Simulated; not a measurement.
## Where W_Al puts its levels in the gap of Al2O3 (R-3c)

Wanted: the transition levels of a substitutional impurity in Al2O3 (R-3c), from a cell of 80 host atoms with 1 Al taken out and 1 W put in.

Calculated with an electronic-structure code; place-levels on PBEsol runs: charge-transition levels and formation energies with image-charge correction and potential alignment at the atomic sites; PAW set soft_1.

The experiments to compare with:

For Al2O3, alpha (corundum) (high-purity reference sample), “Multi-petahertz electron interference in Cr:Al2O3 solid-state material” (2018, pmc:5906618) quotes earlier work: band gap (optical band gap of host from absorption) 8.7 eV [literature value quoted for a high-purity sample; optical absorption edge, temperature …].

## Step 1: The starting structure

The cell holds 80 atoms: 31 Al, 1 W and 48 O. Cell: a = 10.278 Å, b = 10.278 Å, c = 10.278 Å, α = 55.3°, β = 55.3°, γ = 55.3°. It derives from Al2O3 (space group R-3c). Nearest the centre at fractional (0.426, 0.426, 0.426): W2 at 0.00 Å, O49 at 1.86 Å, O20 at 1.86 Å, O26 at 1.86 Å, O47 at 1.97 Å, O25 at 1.97 Å, O18 at 1.97 Å, Al1 at 2.66 Å.

Known beforehand: the electronic dielectric constant, (3.29, 3.29, 3.26), and the static one, (9.66, 9.66, 11.75), from a response run on this crystal (DFPT, PBEsol) at that run's own cell.

The cell's shortest repeat is 9.5 Å.

## Step 2: What was run first

A transition level is the Fermi level at which two charge states cost the same, so each charge needs its own total energy, at its own relaxed structure.

Random displacements of about 0.05 Å break the site symmetry at the start, so that the relaxation can reach a distorted minimum if there is one. Forces are taken at one point at (¼, ¼, ¼). The cell holds 1 electron more than the neutral one, with a uniform background that keeps it neutral on the whole.

The sampling was tested on the host first: at the k-points planned (1x1x1 shifted 0.25 0.25 0.25) its energy lies 0.004 eV an atom from the dense-mesh value, under the bound of 0.02 eV set for this test; that bounds the host's error, not the defect's.

One of the inputs; charge, spin and start change from state to state.

Input file qm1.relax_smeared/input.yaml:

```yaml
crystal:
  lattice:
    - [4.77330533, 2.75586912, 8.67524507]
    - [-4.77330533, 2.75586912, 8.67524507]
    - [0.0, -5.51173823, 8.67524507]
  atoms:
    - { symbol: Al, position: [0.3239766, 0.3239766, 0.3239766] }
    - { symbol: W, position: [0.4260234, 0.4260234, 0.4260234] }
[... 8 atom lines left out ...]
    - { symbol: Al, position: [0.3239766, 0.3239766, 0.8239766] }
[... 4 atom lines left out ...]
    - { symbol: O, position: [0.47208415, 0.125, 0.77791585] }
[... 1 atom line left out ...]
    - { symbol: O, position: [0.375, 0.22208415, 0.52791585] }
[... 1 atom line left out ...]
    - { symbol: O, position: [0.27791585, 0.47208415, 0.625] }
    - { symbol: Al, position: [0.3239766, 0.8239766, 0.3239766] }
[... 3 atom lines left out ...]
    - { symbol: O, position: [0.22208415, 0.52791585, 0.375] }
    - { symbol: O, position: [0.47208415, 0.625, 0.27791585] }
[... 2 atom lines left out ...]
    - { symbol: O, position: [0.125, 0.77791585, 0.47208415] }
[... 3 atom lines left out ...]
    - { symbol: Al, position: [0.0739766, 0.5739766, 0.5739766] }
[... 4 atom lines left out ...]
    - { symbol: O, position: [0.375, 0.72208415, 0.52791585] }
[... 2 atom lines left out ...]
    - { symbol: Al, position: [0.8239766, 0.3239766, 0.3239766] }
[... 5 atom lines left out ...]
    - { symbol: O, position: [0.52791585, 0.375, 0.22208415] }
[... 1 atom line left out ...]
    - { symbol: O, position: [0.625, 0.27791585, 0.47208415] }
    - { symbol: O, position: [0.77791585, 0.47208415, 0.125] }
[... 2 atom lines left out ...]
    - { symbol: Al, position: [0.5739766, 0.0739766, 0.5739766] }
[... 3 atom lines left out ...]
    - { symbol: O, position: [0.52791585, 0.375, 0.72208415] }
[... 5 atom lines left out ...]
    - { symbol: Al, position: [0.5739766, 0.5739766, 0.0739766] }
[... 1 atom line left out ...]
    - { symbol: O, position: [0.72208415, 0.52791585, 0.375] }
[... 14 atom lines left out ...]
    - { symbol: O, position: [0.77791585, 0.97208415, 0.625] }
  host:
    repeats: [2, 2, 2]
    atoms:
      - { symbol: Al, position: [0.6479532, 0.6479532, 0.6479532] }
      - { symbol: Al, position: [0.8520468, 0.8520468, 0.8520468] }
      # ... 8 more atoms of the perfect host
total_charge: -1
basis:
  ecutwfc: 420
  xc_grid: 2
hamiltonian:
  xc: pbesol
  pseudopotentials: { kind: paw, paw: { folder: soft_1 }, xc_functional: pbe }
kpoints:
  mp_grid: { grid: [1, 1, 1], shift: [0.25, 0.25, 0.25] }
scf:
  occupations: { method: fermi_dirac, width: 0.01 }
  max_iter: 60
output:
  forces: true
  charged_corrections:
    epsilon: [3.29, 3.29, 3.26]
    static_epsilon: [9.66, 9.66, 11.75]
    defect_position: [0.426023, 0.426023, 0.426023]
relax:
  f_tol: 0.02
  max_steps: 80
  random_displacement: { amplitude: 0.05, seed: 4981 }
checkpoint:
  write: "../qm1.relax_smeared.run"
  compress: false
  write_wavefunctions: true
  write_every: 100000
```

On the command line:

```bash
dft run input.yaml --threads 4 --pin off --max-ram 15073MiB --backend cpu --events-out ev --progress --plain --runs-dir out
```

The relaxed structure is kept and the sampling changed to a 2×2×2 shifted mesh.

The run of this state that the levels use, under PBEsol:

Input file qm1.point/input.yaml:

```yaml
crystal:
  checkpoint: "../qm1.relax_smeared.run"
  host: checkpoint
total_charge: -1
basis:
  ecutwfc: 420
  xc_grid: 2
hamiltonian:
  xc: pbesol
  pseudopotentials: { kind: paw, paw: { folder: soft_1 }, xc_functional: pbe }
kpoints:
  mp_grid: { grid: [2, 2, 2], shift: [0.5, 0.5, 0.5] }
scf:
  occupations: { method: fermi_dirac, width: 0.01 }
  max_iter: 60
output:
  forces: true
  eigenvalues: true
  charged_corrections:
    epsilon: [3.29, 3.29, 3.26]
    static_epsilon: [9.66, 9.66, 11.75]
    defect_position: [0.426023, 0.426023, 0.426023]
  eigenstates: { localisation: true }
  populations: true
  band_densities: [{ bands: [v1, v1] }, { bands: [c1, c1] }]
  write_density: true
  write_potential: true
  volumetric_format: npy
checkpoint:
  read: "../qm1.relax_smeared.run"
  write: "../qm1.point.run"
  compress: false
  write_wavefunctions: false
  write_every: 100000
```

Relaxations under PBEsol at one point at (¼, ¼, ¼); times on 4 threads of Arm Neoverse V1, shared host:

```
charge  moment (μB)  occupations        outcome  steps  largest displacement against the far atoms (Å)     time
    −1            0        fixed  not converged      -                                               -     33 s
    −1            0  fermi-dirac      converged     14                                            0.28  3.3 min
    −1            4        fixed      converged      5                                            0.17     89 s
    −1            2        fixed      converged      9                                            0.28  2.6 min
     0            1        fixed      converged      6                                            0.17  2.6 min
     0            3        fixed      converged      5                                            0.17     91 s
    +1            0        fixed  not converged      -                                               -     31 s
    +1            0  fermi-dirac      converged      5                                            0.11     74 s
    +1            2        fixed      converged     13                                            0.13  4.2 min
    +2            1        fixed      converged     10                                            0.15  3.8 min
```

Single points under PBEsol at a 2×2×2 shifted mesh; times on 4 threads of Arm Neoverse V1, shared host:

```
charge  moment (μB)  occupations    outcome     time
    −1            0  fermi-dirac  converged     85 s
    −1            4  fermi-dirac  converged     77 s
    −1            2  fermi-dirac  converged  2.6 min
     0            1  fermi-dirac  converged  2.8 min
     0            3  fermi-dirac  converged  2.6 min
    +1            0  fermi-dirac  converged  1.7 min
    +1            2  fermi-dirac  converged  2.5 min
    +2            1  fermi-dirac  converged    3 min
```

Distances (Å) from W2 to the nearest atoms after relaxation with PBEsol:

```
charge  moment (μB)      1.      2.      3.      4.      5.      6.
    −1            0  O 2.10  O 2.10  O 2.10  O 2.11  O 2.11  O 2.11
    −1            4  O 2.04  O 2.04  O 2.04  O 2.08  O 2.08  O 2.08
    −1            2  O 2.10  O 2.10  O 2.10  O 2.11  O 2.11  O 2.11
     0            1  O 2.03  O 2.03  O 2.03  O 2.08  O 2.08  O 2.08
     0            3  O 2.03  O 2.03  O 2.03  O 2.08  O 2.08  O 2.08
    +1            0  O 1.97  O 1.97  O 1.97  O 2.04  O 2.04  O 2.04
    +1            2  O 1.94  O 1.96  O 2.01  O 2.03  O 2.04  O 2.06
    +2            1  O 1.85  O 1.93  O 1.95  O 1.99  O 2.00  O 2.03
```

## Step 3: Placing the levels, PBEsol

A charged cell interacts with its images and the background, and its potential has another zero than the host's. place-levels removes the first by a point-charge model, screened by the static dielectric constant since the ions have relaxed around the charge, and the second by comparing potentials at atoms far from the defect.

The host is a run of the defect-free crystal in the same cutoffs, grids and k-points, so that basis and sampling errors cancel in part in the differences. The host is run in a cell of 10 atoms on a matching mesh. Its band edges are searched through the zone by a band path, so the gap is smaller than, or equal to, that on the mesh. Chemical potentials are energies per atom of Al (fcc) and W (bcc), run with the same functional and cutoff.

Input file levels.point.yaml:

```yaml
host:
  run: host.point.run
states: [qm1.point.run, qm1_M4.point.run, qm1_M2.point.run, q0_M1.point.run, q0_M3.point.run, qp1.point.run, qp1_M2.point.run, qp2_M1.point.run]
geometry_from:
  qm1.point.run: qm1.relax_smeared.run
  qm1_M4.point.run: qm1_M4.relax.run
  qm1_M2.point.run: qm1_M2.relax.run
  q0_M1.point.run: q0_M1.relax.run
  q0_M3.point.run: q0_M3.relax.run
  qp1.point.run: qp1.relax_smeared.run
  qp1_M2.point.run: qp1_M2.relax.run
  qp2_M1.point.run: qp2_M1.relax.run
  host.point.run: host.relax.run
chemical_potentials:
  Al:
    energy: -524.554572
    dataset: <sha256 of the dataset>
  W:
    energy: -10257.581744
    dataset: <sha256 of the dataset>
epsilon: [3.29, 3.29, 3.26]
static_epsilon: [9.66, 9.66, 11.75]
vertical:
  - { from: qm1.point.run, to: qm1.point_neutral.run }
  - { from: qm1_M4.point.run, to: qm1_M4.point_neutral.run }
  - { from: qm1_M2.point.run, to: qm1_M2.point_neutral.run }
  - { from: qp1.point.run, to: qp1.point_neutral.run }
  - { from: qp1_M2.point.run, to: qp1_M2.point_neutral.run }
  - { from: qp2_M1.point.run, to: qp2_M1.point_neutral.run }
```

On the command line:

```bash
dft place-levels levels.point.yaml -- --threads 4 --pin off --max-ram 15073MiB
```

Numbers of over 12 decimals in the logs are rounded to 6 here.

The program printed:

```text
[... repeated set-up lines and file paths are left out, and long positions are rounded to six places ...]
(+2/+1) 2.398 eV above the valence edge, 3.640 eV under the conduction edge
(+1/0) 3.415 eV above the valence edge, 2.623 eV under the conduction edge
(0/-1) 5.817 eV above the valence edge, 0.221 eV under the conduction edge
formation energy of charge +2: +1.225 eV with the Fermi level at the valence edge
formation energy of charge +1: +3.623 eV with the Fermi level at the valence edge
formation energy of charge 0: +7.038 eV with the Fermi level at the valence edge
formation energy of charge -1: +12.855 eV with the Fermi level at the valence edge
vertical -1 to 0: no energy, since no alignment is typed
  the change from vertical[0].from (qm1.point.run) to vertical[0].to (qm1.point_neutral.run): by its potential at epsilon [3.29, 3.29, 3.26] it stands at 0.412 0.411 0.411, with an rms radius of about 1.5 Å (0.9 0.9 0.9 Å across the planes of the cell's [...]
vertical -1 to 0: no energy, since no alignment is typed
[...]
of vertical[0].from (qm1.point.run): its displacements don't fall off away from the defect: farther atoms stand 0.011 Å off the host's places. [...]
  of vertical[0].to (qm1.point_neutral.run): its displacements don't fall off away from the defect: farther atoms stand 0.011 Å off the host's places. [...]
  of vertical[1].from (qm1_M4.point.run): its moments are held at its close (magnetization.spin_locking), by a field of 0.793 eV a Bohr magneton, and its energy and levels are of the state that this holds: a run that lets them go can end lower; [...]
  of vertical[1].to (qm1_M4.point_neutral.run): stability_check_not_made
  of vertical[2].from (qm1_M2.point.run): its displacements don't fall off away from the defect: farther atoms stand 0.012 Å off the host's places. [...]
  of vertical[2].to (qm1_M2.point_neutral.run): its displacements don't fall off away from the defect: farther atoms stand 0.012 Å off the host's places. [...]
  vertical[3].from (qp1.point.run): levels filled in part (TS 0.034 eV): its energy is of no whole electron's
  of vertical[5].from (qp2_M1.point.run): it parts from the run that its charge is read beside by 2 carriers, of which the mean alone is read, by its potential at epsilon [3.29, 3.29, 3.26], taken for that of held ions (one typed too small widens it): that is [...]
```

It took 1 s on 4 threads of Arm Neoverse V1, shared host.

Levels between the charges placed, in eV above the valence top:

```
        gap (eV)  (+2/+1)  (+1/0)  (0/−1)
PBEsol      6.04     2.40    3.42    5.82
```

Corrections by state:

```
charge  moment (μB)  image terms and alignment (eV)  band filling (eV)                                ε used  over the lowest of its charge, as the program ranks them, band filling apart (eV)
    +2          1.0                           1.605                  -  principal values (9.66, 9.66, 11.75)                                                                              0.000
    +1          2.0                           0.573                  -  principal values (9.66, 9.66, 11.75)                                                                              0.000
     0          3.0                           0.000                  -                                     -                                                                              0.000
    −1          2.0                          -0.067                  -  principal values (9.66, 9.66, 11.75)                                                                              0.000
    +1          0.0                           0.571                  -  principal values (9.66, 9.66, 11.75)                                                                              0.610
     0          1.0                           0.000                  -                                     -                                                                              0.551
    −1          0.0                          -0.065                  -  principal values (9.66, 9.66, 11.75)                                                                              0.684
    −1          4.0                          -0.183                  -  principal values (9.66, 9.66, 11.75)                                                                              1.306
```

The charged structures listed were also run neutral, and place-levels reads from each pair, by the potential or the spins, how wide the charge is by which they differ; that can be the carrier of either run.

```
charge  rms radius (Å)  spread where it is widest against the cell (Å)  wide from (Å)  reading
    +2             1.9                                            1.14           1.36   narrow
    +1             1.6                                            1.01           1.36   narrow
    −1             1.5                                            0.88           1.36   narrow
```

The neutral runs of these pairs need not share the spin of the lowest neutral state, and very wide values only mean spread over the cell.

From the program's caveats on the states, each cut to its opening words:

- charge +2 (1 μB): it parts from the run that its charge is read beside by 2 carriers, of which the mean alone is read, by its potential at epsilon [3.29, 3.29, 3.26], taken for [...]
- charge −1 (2 μB): the far atoms show a dipole or second moment of the defect's charge, for which the correction takes or leaves out 0.057 eV: further moments aren't read, and [...]
- charge −1 (2 μB): its displacements don't fall off away from the defect: farther atoms stand 0.012 Å off the host's places
- charge −1: the far atoms show a dipole or second moment of the defect's charge, for which the correction takes or leaves out 0.056 eV: further moments aren't read, and [...]
- charge −1: its displacements don't fall off away from the defect: farther atoms stand 0.011 Å off the host's places
- charge −1 (4 μB): it parts from the run at its places by a charge that spreads by about 3 Å along one vector (1.4 Å or more is wide), by its potential at epsilon [3.29, 3.29, [...]
- charge −1 (4 μB): its moments are held at its close (magnetization.spin_locking), by a field of 0.793 eV a Bohr magneton, and its energy and levels are of the state that this [...]

The host's formation energy from the elements is -3.093 eV per atom; it sets how far the chemical potentials can move.

Limit set by the element alone; other compounds of these elements are not counted. Chemical potentials from the elements' reference states: Al 0.00 eV, O -5.15 eV, W 0.00 eV. Formation energy by charge state (Al-rich; gap 6.04 eV):

```
charge  at valence top (eV)  at conduction bottom (eV)  correction included (eV)
    +2                 1.22                      13.30                      1.60
    +1                 3.62                       9.66                      0.57
     0                 7.04                       7.04                      0.00
    −1                12.86                       6.82                     -0.07
```

```json
{"Fermi level (eV)": "0.00", "lowest formation energy (eV)": "1.22"}
{"Fermi level (eV)": "0.55", "lowest formation energy (eV)": "2.32"}
{"Fermi level (eV)": "1.10", "lowest formation energy (eV)": "3.42"}
{"Fermi level (eV)": "1.65", "lowest formation energy (eV)": "4.52"}
{"Fermi level (eV)": "2.19", "lowest formation energy (eV)": "5.61"}
{"Fermi level (eV)": "2.74", "lowest formation energy (eV)": "6.37"}
{"Fermi level (eV)": "3.30", "lowest formation energy (eV)": "6.92"}
{"Fermi level (eV)": "3.84", "lowest formation energy (eV)": "7.04"}
{"Fermi level (eV)": "4.39", "lowest formation energy (eV)": "7.04"}
{"Fermi level (eV)": "4.94", "lowest formation energy (eV)": "7.04"}
{"Fermi level (eV)": "5.49", "lowest formation energy (eV)": "7.04"}
{"Fermi level (eV)": "6.04", "lowest formation energy (eV)": "6.82"}
```

Limit set by the element alone; other compounds of these elements are not counted. Chemical potentials from the elements' reference states: O 0.00 eV, Al -7.73 eV, W 0.00 eV. Formation energy by charge state (O-rich; gap 6.04 eV):

```
charge  at valence top (eV)  at conduction bottom (eV)  correction included (eV)
    +2                -6.51                       5.57                      1.60
    +1                -4.11                       1.93                      0.57
     0                -0.69                      -0.69                      0.00
    −1                 5.12                      -0.92                     -0.07
```

| Fermi level (eV) | lowest formation energy (eV) |
| --- | --- |
| 0.00 | -6.51 |
| 0.55 | -5.41 |
| 1.10 | -4.31 |
| 1.65 | -3.22 |
| 2.19 | -2.12 |
| 2.74 | -1.37 |
| 3.30 | -0.81 |
| 3.84 | -0.69 |
| 4.39 | -0.69 |
| 4.94 | -0.69 |
| 5.49 | -0.69 |
| 6.04 | -0.92 |

## Step 4: Summary of results

```yaml
gap_of_the_host: 6.04 eV (PBEsol)
level_plus_2_plus_1: 2.40 eV above the valence top
level_plus_1_over_0: 3.42 eV above the valence top
level_0_minus_1: 5.82 eV above the valence top
lowest_of_the_charges_placed_just_above_the_valence_top_0p02_ev: +2
lowest_of_the_charges_placed_just_below_the_conduction_bottom_0p02_ev: −1
lowest_formation_energy_at_mid_gap_of_the_charges_run_al_rich: 6.64 eV
lowest_formation_energy_at_mid_gap_of_the_charges_run_o_rich: -1.09 eV
```

In words: Of the charges placed (−1, 0, +1 and +2), the lowest changes at 2.40 eV (+2/+1), 3.42 eV (+1/0) and 5.82 eV (0/−1) above the valence top, in a gap of 6.04 eV. Charges above +2 and below −1 were not placed, so these runs say nothing of levels that involve them. States placed: +2 at 1 μB; +1 at 2 μB and 0 μB; 0 at 3 μB and 1 μB; −1 at 2 μB, 0 μB and 4 μB. Other spin states or structures, where not listed, weren't placed. Corrections reach 1.6 eV, so the cell is small for these charges and their levels are rough. W is taken at its element; compounds, which aren't counted here, bound the chemical potentials and would shift these formation energies. The lowest formation energy (O-rich) is negative across the gap, so the defect would form by itself: these chemical potentials lie beyond what competing compounds allow, or the host is unstable against it. Limits: PBEsol makes the gap too small and tends to spread out bound carriers; where a gas molecule sets a chemical potential or the host's formation energy, its binding is uncorrected; spin–orbit coupling, which can matter with heavy atoms, is left out.

Comparison with the measured values:

| quantity | measured | PBEsol |
| --- | --- | --- |
| band gap (least gap of the host; the measured gap is an optical one, which needn't be the least gap) (eV) | 8.7 | 6.04 (-2.66 eV) |

Measured values from pmc:5906618 (2018).

How well it matches: The band gap is off by -2.66 eV: a clear miss. Local and semilocal functionals usually give gaps below the measured ones. An optical gap can lie under the band gap by the exciton's binding. Zero-point and thermal motion shift the measured gap.

[Logs are printed without paths, hosts, clocks, repeated set-up lines and the standing remarks that a program may print on its own settings, such as how far it seeks lower states.]

[Hosts, paths, dates, database ids (printed as entryN), source tags and the programs' standing remarks are cut or masked in the printed files.]

[Where a table of states has a column of steps, it counts the stored structures, which are thinned; the runs took as many ionic steps or more.]

[A defect's name tells the site on which it was built; relaxed atoms can leave that site.]

[For some hosts the program warned that the k-mesh of the response run may be too coarse for force constants and the static dielectric constant; such warnings are not shown here.]
